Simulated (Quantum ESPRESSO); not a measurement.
# NaCl (Fm-3m): phonons against volume, part 2 of 8

Which modes of NaCl drive its thermal expansion?

Experimental results on record:
- volume expansion coefficient 121.2 1e-6/K near room temperature (given in “Descriptors for thermal expansion in solids”, 2017, arXiv:1701.03966)
- volume expansion coefficient 119.1 1e-6/K and heat capacity C_P per formula unit 50.54 J/mol/K near room temperature (given in “High-Throughput Prediction of Finite-Temperature Properties using the Quasi-Harmonic Approximation”, 2016, arXiv:1603.06924)

Quantum ESPRESSO 7.5; DFT PBEsol, scalar-relativistic, plane waves, GBRV ultrasoft pseudopotentials.

So far. Step 2 (Probe on a coarse mesh): The start is under -0.16 GPa at this level and looks like an insulator or semiconductor on this mesh.

The database entry behind the starting cell differs from later determinations by our own check (an axis about 0.4 % short against later determinations), so it need not match the best structure at ambient conditions.

## (3) Finding the static equilibrium

The vibrations must be taken about the equilibrium of this functional, not about the starting cell, so the structure is relaxed.

Input file relax.in:

```
 &control
    calculation='vc-relax',
    prefix='x',
    outdir='./tmp',
    pseudo_dir='./pseudo',
    tprnfor=.true.,
    tstress=.true.,
    forc_conv_thr=2.0d-05,
    etot_conv_thr=1.0d-07,
    nstep=40,
 /
 &system
    ibrav=0,
    nat=2,
    ntyp=2,
    ecutwfc=45.0,
    ecutrho=270.0,
    occupations='fixed',
    nbnd=10,
 /
 &electrons
    conv_thr=1.0d-11,
    mixing_beta=0.7,
    electron_maxstep=100,
 /
 &ions
 /
 &cell
    press_conv_thr=0.1,
 /
ATOMIC_SPECIES
 Na     22.9898  Na.upf
 Cl     35.4500  Cl.upf
CELL_PARAMETERS angstrom
     0.000000000    2.810000000    2.810000000
     2.810000000    0.000000000    2.810000000
     2.810000000    2.810000000    0.000000000
ATOMIC_POSITIONS crystal
 Na     0.000000000   0.000000000   0.000000000
 Cl     0.500000000   0.500000000   0.500000000
K_POINTS automatic
 8 8 8 0 0 0
```

The run is started by

```
$ OMP_NUM_THREADS=1 mpirun -n 8 pw.x -nk 8 -in relax.in > relax.out
```

Log:

```text
[banner, memory and clock lines left out]
Program PWSCF v.7.5

     Message from routine setup:
     using ibrav=0 with symmetry is DISCOURAGED, use correct ibrav instead

     G-vector sticks info

     bravais-lattice index     =            0
     lattice parameter (alat)  =       7.5097  a.u.
     unit-cell volume          =     299.4646 (a.u.)^3
     number of atoms/cell      =            2
     number of atomic types    =            2
     number of electrons       =        16.00
     number of Kohn-Sham states=           10
     kinetic-energy cutoff     =      45.0000  Ry
     charge density cutoff     =     270.0000  Ry
     scf convergence threshold =      1.0E-11
     mixing beta               =       0.7000
     number of iterations used =            8  plain     mixing
     energy convergence thresh.=      1.0E-07
     force convergence thresh. =      2.0E-05
     press convergence thresh. =      1.0E-01
     Exchange-correlation= SLA  PW   PSX  PSC
                           (   1   4  10   8   0   0   0)
     nstep                     =           40

     celldm(1)=   7.509658  celldm(2)=   0.000000  celldm(3)=   0.000000
     celldm(4)=   0.000000  celldm(5)=   0.000000  celldm(6)=   0.000000

     crystal axes: (cart. coord. in units of alat)
               a(1) = (   0.000000   0.707107   0.707107 )
               a(2) = (   0.707107   0.000000   0.707107 )
               a(3) = (   0.707107   0.707107   0.000000 )

     reciprocal axes: (cart. coord. in units 2 pi/alat)
               b(1) = ( -0.707107  0.707107  0.707107 )
               b(2) = (  0.707107 -0.707107  0.707107 )
               b(3) = (  0.707107  0.707107 -0.707107 )

     PseudoPot. # 1 for Na read from file:
     ./pseudo/Na.upf
     Pseudo is Ultrasoft, Zval =  9.0
     Using radial grid of  819 points,  5 beta functions with:
                l(1) =   0
                l(2) =   0
                l(3) =   1
                l(4) =   1
                l(5) =   2
     Q(r) pseudized with  8 coefficients,  rinner =    1.250   1.250   1.250
                                                       1.250   1.250

     PseudoPot. # 2 for Cl read from file:
     ./pseudo/Cl.upf
     Pseudo is Ultrasoft + core correction, Zval =  7.0
     Using radial grid of  909 points,  6 beta functions with:
                l(1) =   0
                l(2) =   0
                l(3) =   1
                l(4) =   1
                l(5) =   2
                l(6) =   2
     Q(r) pseudized with  8 coefficients,  rinner =    1.300   1.300   1.300
                                                       1.300   1.300

     atomic species   valence    mass     pseudopotential
     Na                9.00    22.98980     Na( 1.00)
     Cl                7.00    35.45000     Cl( 1.00)

     48 Sym. Ops., with inversion, found

   Cartesian axes

     site n.     atom                  positions (alat units)
         1        Na     tau(   1) = (   0.0000000   0.0000000   0.0000000  )
         2        Cl     tau(   2) = (   0.7071068   0.7071068   0.7071068  )

     number of k points=    29
                       cart. coord. in units 2pi/alat
        k(    1) = (   0.0000000   0.0000000   0.0000000), wk =   0.0039062
        k(    2) = (   0.0883883   0.0883883  -0.0883883), wk =   0.0312500
        k(    3) = (   0.1767767   0.1767767  -0.1767767), wk =   0.0312500
        k(    4) = (   0.2651650   0.2651650  -0.2651650), wk =   0.0312500
        k(    5) = (  -0.3535534  -0.3535534   0.3535534), wk =   0.0156250
        k(    6) = (   0.1767767   0.0000000   0.0000000), wk =   0.0234375
        k(    7) = (   0.2651650   0.0883883  -0.0883883), wk =   0.0937500
        k(    8) = (   0.3535534   0.1767767  -0.1767767), wk =   0.0937500
        k(    9) = (  -0.2651650  -0.4419417   0.4419417), wk =   0.0937500
        k(   10) = (  -0.1767767  -0.3535534   0.3535534), wk =   0.0937500
        k(   11) = (  -0.0883883  -0.2651650   0.2651650), wk =   0.0937500
        k(   12) = (   0.0000000  -0.1767767   0.1767767), wk =   0.0468750
        k(   13) = (   0.3535534   0.0000000   0.0000000), wk =   0.0234375
        k(   14) = (   0.4419417   0.0883883  -0.0883883), wk =   0.0937500
        k(   15) = (  -0.1767767  -0.5303301   0.5303301), wk =   0.0937500
        k(   16) = (  -0.0883883  -0.4419417   0.4419417), wk =   0.0937500
[...]
Dense  grid:    22371 G-vectors     FFT dimensions: (  40,  40,  40)

     Smooth grid:    12051 G-vectors     FFT dimensions: (  36,  36,  36)

     Initial potential from superposition of free atoms

     starting charge      15.9936, renormalised to      16.0000

     negative rho (up, down):  1.507E-02 0.000E+00
     Starting wfcs are    9 randomized atomic wfcs +    1 random wfcs

     per-process dynamical memory:    25.7 Mb

     Self-consistent Calculation

     iteration #  1     ecut=    45.00 Ry     beta= 0.70
     Davidson diagonalization with overlap
     ethr =  1.00E-02,  avg # of iterations =  5.0

     Threshold (ethr) on eigenvalues was too large:
     Diagonalizing with lowered threshold

     Davidson diagonalization with overlap
     ethr =  2.75E-04,  avg # of iterations =  2.5

     negative rho (up, down):  1.551E-02 0.000E+00

     total energy              =    -128.61987009 Ry
     estimated scf accuracy    <       0.04160286 Ry

     iteration #  2     ecut=    45.00 Ry     beta= 0.70
     Davidson diagonalization with overlap
     ethr =  2.60E-04,  avg # of iterations =  2.3

     negative rho (up, down):  1.497E-02 0.000E+00

     total energy              =    -128.63098447 Ry
     estimated scf accuracy    <       0.00880508 Ry

     iteration #  3     ecut=    45.00 Ry     beta= 0.70
     Davidson diagonalization with overlap
     ethr =  5.50E-05,  avg # of iterations =  2.9

     negative rho (up, down):  1.469E-02 0.000E+00

     total energy              =    -128.63266710 Ry
     estimated scf accuracy    <       0.00018969 Ry

     iteration #  4     ecut=    45.00 Ry     beta= 0.70
     Davidson diagonalization with overlap
     ethr =  1.19E-06,  avg # of iterations =  6.0

     negative rho (up, down):  1.473E-02 0.000E+00

     total energy              =    -128.63269408 Ry
     estimated scf accuracy    <       0.00001691 Ry

     iteration #  5     ecut=    45.00 Ry     beta= 0.70
     Davidson diagonalization with overlap
     ethr =  1.06E-07,  avg # of iterations =  2.2

     negative rho (up, down):  1.475E-02 0.000E+00

     total energy              =    -128.63269657 Ry
     estimated scf accuracy    <       0.00000121 Ry

[...]
1        Na     tau(   1) = (   0.0000000  -0.0000000   0.0000000  )
         2        Cl     tau(   2) = (   0.7056075   0.7056075   0.7056075  )

     number of k points=    29
                       cart. coord. in units 2pi/alat
[...]
k(   22) = (   0.3543046   0.1771523   0.0000000), wk =   0.0937500
        k(   23) = (  -0.2657285  -0.4428808   0.6200331), wk =   0.1875000
        k(   24) = (  -0.1771523  -0.3543046   0.5314570), wk =   0.0937500
        k(   25) = (  -0.1771523  -0.5314570   0.7086093), wk =   0.0937500
        k(   26) = (  -0.0885762  -0.4428808   0.6200331), wk =   0.1875000
        k(   27) = (   0.0000000  -0.3543046   0.5314570), wk =   0.0937500
        k(   28) = (  -0.7086093   0.1771523  -0.0000000), wk =   0.0468750
        k(   29) = (  -0.7086093   0.3543046   0.0000000), wk =   0.0234375

     Dense  grid:    22227 G-vectors     FFT dimensions: (  40,  40,  40)

     Smooth grid:    12051 G-vectors     FFT dimensions: (  36,  36,  36)

     Initial potential from superposition of free atoms

     starting charge      15.9936, renormalised to      16.0000

[...]
Starting wfcs are    9 randomized atomic wfcs +    1 random wfcs

     per-process dynamical memory:    35.3 Mb

     Self-consistent Calculation

[...]
c_bands:  1 eigenvalues not converged
[...]
total energy              =    -128.63113727 Ry
[...]
iteration #  3     ecut=    45.00 Ry     beta= 0.70
     Davidson diagonalization with overlap
     ethr =  4.97E-05,  avg # of iterations =  2.0

[...]
total energy              =    -128.63268075 Ry
     estimated scf accuracy    <       0.00017470 Ry

     iteration #  4     ecut=    45.00 Ry     beta= 0.70
     Davidson diagonalization with overlap
     ethr =  1.09E-06,  avg # of iterations =  3.6

[...]
total energy              =    -128.63270007 Ry
     estimated scf accuracy    <       0.00000623 Ry

     iteration #  5     ecut=    45.00 Ry     beta= 0.70
     Davidson diagonalization with overlap
     ethr =  3.90E-08,  avg # of iterations =  2.2

     negative rho (up, down):  1.476E-02 0.000E+00

     total energy              =    -128.63270151 Ry
     estimated scf accuracy    <       0.00000021 Ry

     iteration #  6     ecut=    45.00 Ry     beta= 0.70
     Davidson diagonalization with overlap
     ethr =  1.32E-09,  avg # of iterations =  3.9

     negative rho (up, down):  1.475E-02 0.000E+00

     total energy              =    -128.63270167 Ry
     estimated scf accuracy    <       0.00000011 Ry

     iteration #  7     ecut=    45.00 Ry     beta= 0.70
     Davidson diagonalization with overlap
     ethr =  7.14E-10,  avg # of iterations =  2.0

     negative rho (up, down):  1.475E-02 0.000E+00

     total energy              =    -128.63270169 Ry
     estimated scf accuracy    <          2.0E-10 Ry

     iteration #  8     ecut=    45.00 Ry     beta= 0.70
     Davidson diagonalization with overlap
     ethr =  1.26E-12,  avg # of iterations =  5.1

     negative rho (up, down):  1.475E-02 0.000E+00

     total energy              =    -128.63270169 Ry
     estimated scf accuracy    <          9.5E-11 Ry

     iteration #  9     ecut=    45.00 Ry     beta= 0.70
     Davidson diagonalization with overlap
     ethr =  5.94E-13,  avg # of iterations =  1.9

     negative rho (up, down):  1.475E-02 0.000E+00

     total energy              =    -128.63270169 Ry
     estimated scf accuracy    <          1.4E-11 Ry

     iteration # 10     ecut=    45.00 Ry     beta= 0.70
     Davidson diagonalization with overlap
     ethr =  1.00E-13,  avg # of iterations =  2.9

     negative rho (up, down):  1.475E-02 0.000E+00

     End of self-consistent calculation

          k = 0.0000 0.0000 0.0000 (  1471 PWs)   bands (ev):

[...]
k = 0.0886 0.0886-0.0886 (  1495 PWs)   bands (ev):

[...]
k = 0.1772 0.1772-0.1772 (  1507 PWs)   bands (ev):

[...]
k = 0.2657 0.2657-0.2657 (  1504 PWs)   bands (ev):

[...]
k = 0.1772 0.0000 0.0000 (  1491 PWs)   bands (ev):

[...]
k = 0.2657 0.0886-0.0886 (  1509 PWs)   bands (ev):

[...]
k = 0.3543 0.1772-0.1772 (  1497 PWs)   bands (ev):

[...]
k =-0.0886-0.2657 0.2657 (  1516 PWs)   bands (ev):

[...]
k = 0.0000-0.1772 0.1772 (  1498 PWs)   bands (ev):

[...]
k = 0.3543 0.0000 0.0000 (  1491 PWs)   bands (ev):

[...]
k = 0.4429 0.0886-0.0886 (  1517 PWs)   bands (ev):

[...]
k =-0.1772-0.5315 0.5315 (  1515 PWs)   bands (ev):

[...]
k =-0.0886-0.4429 0.4429 (  1515 PWs)   bands (ev):

[...]
k = 0.0000-0.3543 0.3543 (  1522 PWs)   bands (ev):

[...]
k = 0.5315-0.0000 0.0000 (  1524 PWs)   bands (ev):

[...]
k =-0.0886-0.6200 0.6200 (  1522 PWs)   bands (ev):

[...]
k = 0.0000-0.5315 0.5315 (  1514 PWs)   bands (ev):

[...]
k =-0.7086 0.0000 0.0000 (  1524 PWs)   bands (ev):

[...]
k = 0.3543 0.1772 0.0000 (  1520 PWs)   bands (ev):

   -47.5088 -19.6106 -19.5985 -19.5949 -11.3570  -0.2432   0.5768   0.8024
     8.4331  10.2304

          k =-0.2657-0.4429 0.6200 (  1514 PWs)   bands (ev):

   -47.5086 -19.6163 -19.6008 -19.5962 -11.2600  -0.5460   0.3435   0.6893
     9.1211  10.5246

          k =-0.1772-0.3543 0.5315 (  1530 PWs)   bands (ev):

   -47.5085 -19.6187 -19.6014 -19.5971 -11.2189  -0.6680   0.2607   0.6335
     9.2412  10.5543

          k =-0.1772-0.5315 0.7086 (  1527 PWs)   bands (ev):

   -47.5085 -19.6135 -19.6019 -19.5995 -11.2384  -0.5048   0.3344   0.5101
     9.1850   9.6325

          k =-0.0886-0.4429 0.6200 (  1519 PWs)   bands (ev):

   -47.5084 -19.6127 -19.6057 -19.6003 -11.1974  -0.4335   0.0094   0.4534
     9.5503  10.1154

          k = 0.0000-0.3543 0.5315 (  1525 PWs)   bands (ev):

   -47.5084 -19.6133 -19.6064 -19.5985 -11.2065  -0.3935  -0.0691   0.5454
     9.9671  10.2224

          k =-0.7086 0.1772-0.0000 (  1520 PWs)   bands (ev):

   -47.5083 -19.6128 -19.6033 -19.6026 -11.1938  -0.5457   0.2404   0.3577
     9.0568   9.4149

          k =-0.7086 0.3543 0.0000 (  1540 PWs)   bands (ev):

   -47.5083 -19.6081 -19.6081 -19.6038 -11.1845  -0.1845  -0.1845   0.2761
     9.8522  10.6106

     highest occupied, lowest unoccupied level (ev):     1.0694    6.0643

!    total energy              =    -128.63270169 Ry
     estimated scf accuracy    <          1.3E-14 Ry

     The total energy is the sum of the following terms:
     one-electron contribution =     -80.96365534 Ry
     hartree contribution      =      45.08021594 Ry
     xc contribution           =     -23.55165344 Ry
     ewald contribution        =     -69.19760886 Ry

     convergence has been achieved in  10 iterations

     negative rho (up, down):  1.475E-02 0.000E+00

     Forces acting on atoms (cartesian axes, Ry/au):

     atom    1 type  1   force =     0.00000000   -0.00000000    0.00000000
     atom    2 type  2   force =     0.00000000   -0.00000000   -0.00000000

     Total force =     0.000000     Total SCF correction =     0.000000

     Computing stress (Cartesian axis) and pressure

     negative rho (up, down):  1.475E-02 0.000E+00
          total   stress  (Ry/bohr**3)                   (kbar)     P=        0.01
   0.00000009   0.00000000   0.00000000            0.01        0.00        0.00
   0.00000000   0.00000009   0.00000000            0.00        0.01        0.00
   0.00000000   0.00000000   0.00000009            0.00        0.00        0.01

     XML data file, charge density, pseudopotentials, collected wavefunctions
```

Elapsed: 10 s, on 8 MPI ranks of Arm Neoverse V2, shared host; 79 s of CPU time.

Step by step:

```tsv
step	energy less that of the first step (eV)	largest force (eV/Å)	volume (Å³)
1	0.0000	0.0000	44.38
2	0.0000	0.0000	44.34
3	-0.0001	0.0000	44.28
4	-0.0001	0.0000	44.20
5	-0.0001	0.0000	44.09
6	-0.0001	0.0000	44.09
7	-0.0001	0.0000	44.09
```

```tsv
conventional cell, symmetrised	before	after	change
a (Å)	5.620	5.608	-0.2 %
b (Å)	5.620	5.608	-0.2 %
c (Å)	5.620	5.608	-0.2 %
volume (Å³/atom)	22.19	22.05	-0.6 %
```

The relaxed structure:

```cif
data_structure
_symmetry_space_group_name_H-M 'P 1'
_symmetry_Int_Tables_number 1
_cell_length_a 3.9655
_cell_length_b 3.9655
_cell_length_c 3.9655
_cell_angle_alpha 60.000
_cell_angle_beta 60.000
_cell_angle_gamma 60.000
_cell_volume 44.09
loop_
_atom_site_label
_atom_site_type_symbol
_atom_site_fract_x
_atom_site_fract_y
_atom_site_fract_z
_atom_site_occupancy
Na1 Na 0.00000 0.00000 0.00000 1
Cl2 Cl 0.50000 0.50000 0.50000 1
```

Numbers from this step:

| Property | Result |
| --- | --- |
| volume per atom | 22.05 Å³ |
| pressure | 0.001 GPa |
| gap on the k-mesh | 4.995 eV |

After the last step pw.x solved the final cell once more on a basis chosen for it, which moves the energy without moving the atoms.

[end of part 2 of 8]

[Logs are printed without paths, hosts, clocks, repeated set-up lines and the standing remarks that a program may print on its own settings, such as how far it seeks lower states.]

[Hosts, paths, dates, database ids (printed as entryN), source tags and the programs' standing remarks are cut or masked in the printed files.]

[A step with changed settings may run another functional than the one named; its input shows which.]

[Of the runs on displaced cells, only some may be shown.]
